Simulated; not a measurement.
# Sr2MgMoO6 (I4/m):Ga_Mg, thermodynamic levels from a 40-atom cell

Charge states of Ga_Mg in Sr2MgMoO6 (I4/m), set against the band edges. Model: a cell of 40 host atoms with 1 Mg taken out and 1 Ga put in.

Program: an electronic-structure code. Level of theory: place-levels on LDA runs: charge-transition levels and formation energies with image-charge correction and potential alignment at the atomic sites; PAW set soft_1. Results are calculated unless marked as measured.

## Step 1: The starting structure

The cell holds 40 atoms: 8 Sr, 3 Mg, 1 Ga, 4 Mo and 24 O. Its edges and angles: a = 7.732 Å, b = 7.732 Å, c = 7.870 Å, α = 90.0°, β = 90.0°, γ = 90.0°. It derives from Sr2MgMoO6 (space group I4/m). Nearest the centre at fractional (0.500, 0.500, 0.500): Ga12 at 0.00 Å, O34 at 2.02 Å, O39 at 2.02 Å, O29 at 2.02 Å, O28 at 2.02 Å, O24 at 2.03 Å, O20 at 2.03 Å, Sr1 at 3.37 Å.

The host's dielectric constants go in as inputs: (4.87, 4.87, 4.93) for the electrons alone, (22.91, 22.91, 19.23) with the ions, computed on the host (DFPT, PBEsol, on the LDA cell), and a cell off the functional's own equilibrium shifts the ionic part.

The cell's shortest repeat is 7.7 Å.

## Step 2: Charge states

Levels follow from differences of total energies between charge states, each relaxed by itself.

Each atom starts 0.05 Å or so off its site in a random direction: a symmetric start keeps its symmetry, and would miss off-centre moves and Jahn–Teller distortions. Forces are taken at the zone centre alone. The cell holds 1 electron fewer than the neutral one, with a uniform background that keeps it neutral on the whole.

The sampling was tested on the host first: at the k-points planned (1x1x1 Gamma-centred) its energy lies 0.034 eV an atom from the dense-mesh value, so the final energies take a denser sampling.

One of the inputs; charge, spin and start change from state to state.

Input file qp1.relax/input.yaml:

```yaml
crystal:
  lattice:
    - [5.46765979, 5.46765979, 0.0]
    - [-5.46765979, 5.46765979, 0.0]
    - [0.0, 0.0, 7.87005117]
  atoms:
    - { symbol: Sr, position: [0.25, 0.25, 0.25] }
    - { symbol: Sr, position: [0.25, 0.75, 0.75] }
    - { symbol: Sr, position: [0.75, 0.25, 0.75] }
    - { symbol: Sr, position: [0.75, 0.75, 0.25] }
    - { symbol: Sr, position: [0.25, 0.25, 0.75] }
    - { symbol: Sr, position: [0.25, 0.75, 0.25] }
    - { symbol: Sr, position: [0.75, 0.25, 0.25] }
    - { symbol: Sr, position: [0.75, 0.75, 0.75] }
    - { symbol: Mg, position: [0.0, 0.0, 0.5] }
    - { symbol: Mg, position: [0.0, 0.5, 0.0] }
    - { symbol: Mg, position: [0.5, 0.0, 0.0] }
    - { symbol: Ga, position: [0.5, 0.5, 0.5] }
    - { symbol: Mo, position: [0.0, 0.0, 0.0] }
    - { symbol: Mo, position: [0.0, 0.5, 0.5] }
    - { symbol: Mo, position: [0.5, 0.0, 0.5] }
    - { symbol: Mo, position: [0.5, 0.5, 0.0] }
    - { symbol: O, position: [0.0, 0.0, 0.75788614] }
    - { symbol: O, position: [0.0, 0.5, 0.25788614] }
    - { symbol: O, position: [0.5, 0.0, 0.25788614] }
    - { symbol: O, position: [0.5, 0.5, 0.75788614] }
    - { symbol: O, position: [0.0, 0.0, 0.24211386] }
    - { symbol: O, position: [0.0, 0.5, 0.74211386] }
    - { symbol: O, position: [0.5, 0.0, 0.74211386] }
    - { symbol: O, position: [0.5, 0.5, 0.24211386] }
    - { symbol: O, position: [0.25818293, 0.04199484, 0.5] }
    - { symbol: O, position: [0.25818293, 0.54199484, 0.0] }
    - { symbol: O, position: [0.75818293, 0.04199484, 0.0] }
    - { symbol: O, position: [0.75818293, 0.54199484, 0.5] }
    - { symbol: O, position: [0.24181707, 0.45800516, 0.5] }
    - { symbol: O, position: [0.24181707, 0.95800516, 0.0] }
    - { symbol: O, position: [0.74181707, 0.45800516, 0.0] }
    - { symbol: O, position: [0.74181707, 0.95800516, 0.5] }
    - { symbol: O, position: [0.45800516, 0.25818293, 0.0] }
    - { symbol: O, position: [0.45800516, 0.75818293, 0.5] }
    - { symbol: O, position: [0.95800516, 0.25818293, 0.5] }
    - { symbol: O, position: [0.95800516, 0.75818293, 0.0] }
    - { symbol: O, position: [0.04199484, 0.24181707, 0.0] }
    - { symbol: O, position: [0.04199484, 0.74181707, 0.5] }
    - { symbol: O, position: [0.54199484, 0.24181707, 0.5] }
    - { symbol: O, position: [0.54199484, 0.74181707, 0.0] }
  host:
    repeats: [1, 1, 1]
    atoms:
      - { symbol: Sr, position: [0.25, 0.25, 0.25] }
      - { symbol: Sr, position: [0.25, 0.75, 0.75] }
      # ... 38 more atoms of the perfect host
total_charge: 1
basis:
  ecutwfc: 420
  xc_grid: 2
hamiltonian:
  xc: lda
  pseudopotentials: { kind: paw, paw: { folder: soft_1 }, xc_functional: pbe }
kpoints:
  mp_grid: { grid: [1, 1, 1] }
scf:
  occupations: { method: fixed }
  max_iter: 80
output:
  forces: true
  charged_corrections:
    epsilon: [4.87, 4.87, 4.93]
    static_epsilon: [22.91, 22.91, 19.23]
    defect_position: [0.5, 0.5, 0.5]
relax:
  f_tol: 0.03
  max_steps: 80
  random_displacement: { amplitude: 0.05, seed: 2985 }
checkpoint:
  write: "../qp1.relax.run"
  compress: false
  write_wavefunctions: true
  write_every: 100000
```

Started as:

```bash
dft run input.yaml --threads 4 --pin off --max-ram 15073MiB --backend cpu --events-out ev --progress --plain --runs-dir out
```

Defect states can disperse in a cell of this size, so the energy is taken again at a 2×2×2 shifted mesh, on the relaxed structure.

The run of this state that the levels use, under LDA:

Input file qp1.point/input.yaml:

```yaml
crystal:
  checkpoint: "../qp1.relax.run"
  host: checkpoint
total_charge: 1
basis:
  ecutwfc: 420
  xc_grid: 2
hamiltonian:
  xc: lda
  pseudopotentials: { kind: paw, paw: { folder: soft_1 }, xc_functional: pbe }
kpoints:
  mp_grid: { grid: [2, 2, 2], shift: [0.5, 0.5, 0.5] }
scf:
  occupations: { method: fermi_dirac, width: 0.01 }
  max_iter: 80
output:
  forces: true
  eigenvalues: true
  charged_corrections:
    epsilon: [4.87, 4.87, 4.93]
    static_epsilon: [22.91, 22.91, 19.23]
    defect_position: [0.5, 0.5, 0.5]
  eigenstates: { localisation: true }
  populations: true
  band_densities: [{ bands: [v1, v1] }, { bands: [c1, c1] }]
  write_density: true
  write_potential: true
  volumetric_format: npy
checkpoint:
  write: "../qp1.point.run"
  compress: false
  write_wavefunctions: false
  write_every: 100000
```

Relaxations under LDA at the zone centre alone; times on 4 threads of Arm Neoverse V2, shared host:

```tsv
charge	moment (μB)	occupations	outcome	steps	largest displacement against the far atoms (Å)	time
0	1	fixed	not converged	-	-	22 s
0	1	fermi-dirac	converged	5	0.06	35 s
+1	0	fixed	converged	5	0.05	11 s
```

Single points under LDA at a 2×2×2 shifted mesh; times on 4 threads of Arm Neoverse V2, shared host:

```tsv
charge	moment (μB)	occupations	outcome	time
0	1	fermi-dirac	converged	1.9 min
+1	0	fermi-dirac	converged	29 s
```

Distances (Å) from Ga12 to the nearest atoms after relaxation with LDA:

```tsv
charge	moment (μB)	1.	2.	3.	4.	5.	6.
0	1	O 1.97	O 1.97	O 1.97	O 1.97	O 1.97	O 1.97
+1	0	O 1.97	O 1.97	O 1.97	O 1.97	O 1.98	O 1.98
```

## Step 3: Levels against the band edges, LDA, a 2×2×2 shifted mesh

A charged cell interacts with its images and the background, and its potential has another zero than the host's. place-levels removes the first by a point-charge model, screened by the static dielectric constant since the ions have relaxed around the charge, and the second by comparing potentials at atoms far from the defect.

The host is a run of the defect-free crystal in the same cutoffs, grids and k-points, so that basis and sampling errors cancel in part in the differences. Its band edges come from a run of the primitive cell that searches the zone for them. Chemical potentials are energies per atom of Mg (hcp) and Ga (alpha-Ga (Cmce)), run with the same functional and cutoff.

Input file levels.point.yaml:

```yaml
host:
  run: host.point.run
  levels_from: { run: edges.point.run }
states: [q0_M1.point.run, qp1.point.run]
geometry_from:
  q0_M1.point.run: q0_M1.relax_smeared.run
  qp1.point.run: qp1.relax.run
  host.point.run: host.relax.run
chemical_potentials:
  Mg:
    energy: -1901.60655
    dataset: "<sha256 of the dataset>"
  Ga:
    energy: -3706.984157
    dataset: <sha256 of the dataset>
epsilon: [4.87, 4.87, 4.93]
static_epsilon: [22.91, 22.91, 19.23]
vertical:
  - { from: qp1.point.run, to: qp1.point_neutral.run }
```

Started as:

```bash
dft place-levels levels.point.yaml -- --threads 4 --pin off --max-ram 15073MiB
```

Numbers of over 12 decimals in the logs are rounded to 6 here.

The log of the run:

```text
[... repeated set-up lines and file paths are left out, and long positions are rounded to six places ...]
(+1/0) 2.367 eV above the valence edge (+2.531 eV without the band-filling correction), 0.000 eV under the conduction edge
formation energy of charge +1: +0.088 eV with the Fermi level at the valence edge
formation energy of charge 0: +2.454 eV with the Fermi level at the valence edge
vertical +1 to 0: no energy, since no alignment is typed
  the change from vertical[0].from (qp1.point.run) to vertical[0].to (qp1.point_neutral.run): by its potential at epsilon [4.87, 4.87, 4.93] it stands at 0.500 0.500 0.501, with an rms radius of about 4.0 Å (2.1 2.1 2.6 Å across the planes of the cell's [...]
  edges by lda of host.levels_from (edges.point.run), its mesh sampled to repeats of 38.27 Å (the valence edge +0.148 eV and the conduction edge -0.293 eV from those of the host's own run), gap 2.367 eV; the host is sampled to repeats of 21.87 Å
  the defect's cells are sampled to repeats of 21.87 Å, like sampling
  charge +1: -69724.6192 eV with its correction of +0.177 eV, at epsilon [22.91, 22.91, 19.23], aligned at sites: +0.0557 eV, mean over 25 atomic sites at or beyond 3.87 Å from the defect at [0.5000, 0.5000, 0.5000], with +0.001872 for the charge's moments [...]
  charge 0: +0.000 eV for its dipole among its images, +0.000 omitted
  states[0] (q0_M1.point.run): levels filled in part (TS 0.013 eV): its energy is of no whole electron's
  of states[1] (qp1.point.run): it parts from the run at its places by a charge that spreads by about 2.6 Å along one vector (1.4 Å or more is wide), by its potential at epsilon [4.87, 4.87, 4.93], taken for that of held ions (one typed too small widens it), [...]
  of states[0] (q0_M1.point.run): a band-filling correction moves a carrier to the host's band edge, which changes its energy by -0.164 eV; [...]
  of vertical[0].from (qp1.point.run): its sublattices stand up to 0.0323 Å off the host's, which by the two runs' forces adds about -0.05 eV to its energy against the host's, and moves the band edges: relax the crystal first, and build the cells on it; [...]
  vertical[0].to (qp1.point_neutral.run): levels filled in part (TS 0.014 eV): its energy is of no whole electron's
```

Run time: 0.18 s. Hardware: 4 threads of Arm Neoverse V2, shared host.

Under LDA the gap is 2.37 eV, (+1/0) 2.37 (with band filling) eV.

Levels between the charges placed, in eV above the valence top:

```tsv
	gap (eV)	(+1/0)
LDA	2.37	2.37
```

Corrections by state:

```tsv
charge	moment (μB)	image terms and alignment (eV)	band filling (eV)	ε used	over the lowest of its charge, as the program ranks them, band filling apart (eV)
+1	0.0	0.177	-	principal values (19.23, 22.91, 22.91)	0.000
0	1.0	0.000	-0.164	-	0.000
```

The charged structures listed were also run neutral, and place-levels reads from each pair, by the potential or the spins, how wide the charge is by which they differ; that can be the carrier of either run.

```tsv
charge	rms radius (Å)	spread where it is widest against the cell (Å)	wide from (Å)	reading
+1	4.0	2.64	1.36	wide
```

The neutral runs of these pairs need not share the spin of the lowest neutral state, and very wide values only mean spread over the cell.

From the program's caveats on the states, each cut to its opening words:

- charge +1: it parts from the run at its places by a charge that spreads by about 2.6 Å along one vector (1.4 Å or more is wide), by its potential at epsilon [4.87, 4.87, [...]
- charge +1: its alignment with the host at atomic sites is doubtful: the mean over the far sites moves by -0.0978 eV from their farther parts to their nearer, more than [...]
- charge +1: its sublattices stand up to 0.0323 Å off the host's, which by the two runs' forces adds about -0.05 eV to its energy against the host's, and moves the band [...]
- charge 0 (1 μB): a band-filling correction moves a carrier to the host's band edge, which changes its energy by -0.164 eV
- charge 0 (1 μB): its sublattices stand up to 0.0264 Å off the host's, which by the two runs' forces adds about -0.04 eV to its energy against the host's, and moves the band [...]
- charge 0 (1 μB): it set out from the moments of a save, which an earlier run chose

Chemical potentials of the elements' reference phases, run alike. Formation energy by charge state (elemental references; gap 2.37 eV):

```tsv
charge	at valence top (eV)	at conduction bottom (eV)	correction included (eV)
+1	0.09	2.45	0.18
0	2.45	2.45	-0.16
```

```tsv
Fermi level (eV)	lowest formation energy (eV)
0.00	0.09
0.21	0.30
0.43	0.52
0.64	0.73
0.86	0.95
1.07	1.16
1.29	1.38
1.51	1.59
1.72	1.81
1.94	2.02
2.15	2.24
2.37	2.45
```

## Step 4: place-levels, LDA, cutoff 200

Input file qp1.s0/input.yaml:

```yaml
crystal:
  checkpoint: "../qp1.relax.run"
  host: checkpoint
total_charge: 1
basis:
  ecutwfc: 200
  xc_grid: 2
hamiltonian:
  xc: lda
  pseudopotentials: { kind: paw, paw: { folder: soft_1 }, xc_functional: pbe }
kpoints:
  mp_grid: { grid: [2, 2, 2], shift: [0.5, 0.5, 0.5] }
scf:
  occupations: { method: fermi_dirac, width: 0.01 }
  max_iter: 80
output:
  forces: true
  eigenvalues: true
  charged_corrections:
    epsilon: [4.87, 4.87, 4.93]
    static_epsilon: [22.91, 22.91, 19.23]
    defect_position: [0.5, 0.5, 0.5]
checkpoint:
  write: "../qp1.s0.run"
  compress: false
  write_wavefunctions: false
  write_every: 100000
```

The job ended after 9.6 s (4 threads; peak memory 0.89 GiB).

Input file levels.s0.yaml:

```yaml
host:
  run: host.s0.run
  levels_from: { run: edges.s0.run }
states: [q0_M1.s0.run, qp1.s0.run]
geometry_from:
  q0_M1.s0.run: q0_M1.relax_smeared.run
  qp1.s0.run: qp1.relax.run
  host.s0.run: host.relax.run
```

Started as:

```bash
dft place-levels levels.s0.yaml -- --threads 4 --pin off --max-ram 15073MiB
```

The log of the run:

```text
(+1/0) 1.984 eV above the valence edge, 0.108 eV under the conduction edge
  edges by lda of host.levels_from (edges.s0.run), its mesh sampled to repeats of 38.27 Å (the valence edge +0.246 eV and the conduction edge -0.326 eV from those of the host's own run), gap 2.092 eV; the host is sampled to repeats of 21.87 Å
[... the lines on each state left out ...]
```

Elapsed: 0.14 s, on 4 threads.

Under LDA the gap is 2.09 eV, (+1/0) 1.98 eV; the stage before (LDA) gave a gap of 2.37 eV and levels within 0.38 eV of these.

## Step 5: Placing the levels, LDA, cutoff 380

qp1.s1/input.yaml, as its differences from qp1.s0/input.yaml of step 4:

```diff
@@ -5,3 +5,3 @@
 basis:
-  ecutwfc: 200
+  ecutwfc: 380
   xc_grid: 2
@@ -23,3 +23,3 @@
 checkpoint:
-  write: "../qp1.s0.run"
+  write: "../qp1.s1.run"
   compress: false
```

The job ended after 22 s (4 threads; peak memory 1.7 GiB).

Input file levels.s1.yaml:

```yaml
host:
  run: host.s1.run
  levels_from: { run: edges.s1.run }
states: [q0_M1.s1.run, qp1.s1.run]
geometry_from:
  q0_M1.s1.run: q0_M1.relax_smeared.run
  qp1.s1.run: qp1.relax.run
  host.s1.run: host.relax.run
```

Started as:

```bash
dft place-levels levels.s1.yaml -- --threads 4 --pin off --max-ram 15073MiB
```

The log of the run:

```text
[...]
[... the lines on each state left out ...]
```

It took 0.13 s on 4 threads.

Under LDA the gap is 2.37 eV, (+1/0) 2.37 (with band filling) eV; the stage before (LDA) gave a gap of 2.09 eV and levels within 0.38 eV of these.

(Part 1 of 2 ends here.)

[Logs are printed without paths, hosts, clocks, repeated set-up lines and the standing remarks that a program may print on its own settings, such as how far it seeks lower states.]

[Hosts, paths, dates, database ids (printed as entryN), source tags and the programs' standing remarks are cut or masked in the printed files.]

[Where a table of states has a column of steps, it counts the stored structures, which are thinned; the runs took as many ionic steps or more.]

[A defect's name tells the site on which it was built; relaxed atoms can leave that site.]

[For some hosts the program warned that the k-mesh of the response run may be too coarse for force constants and the static dielectric constant; such warnings are not shown here.]
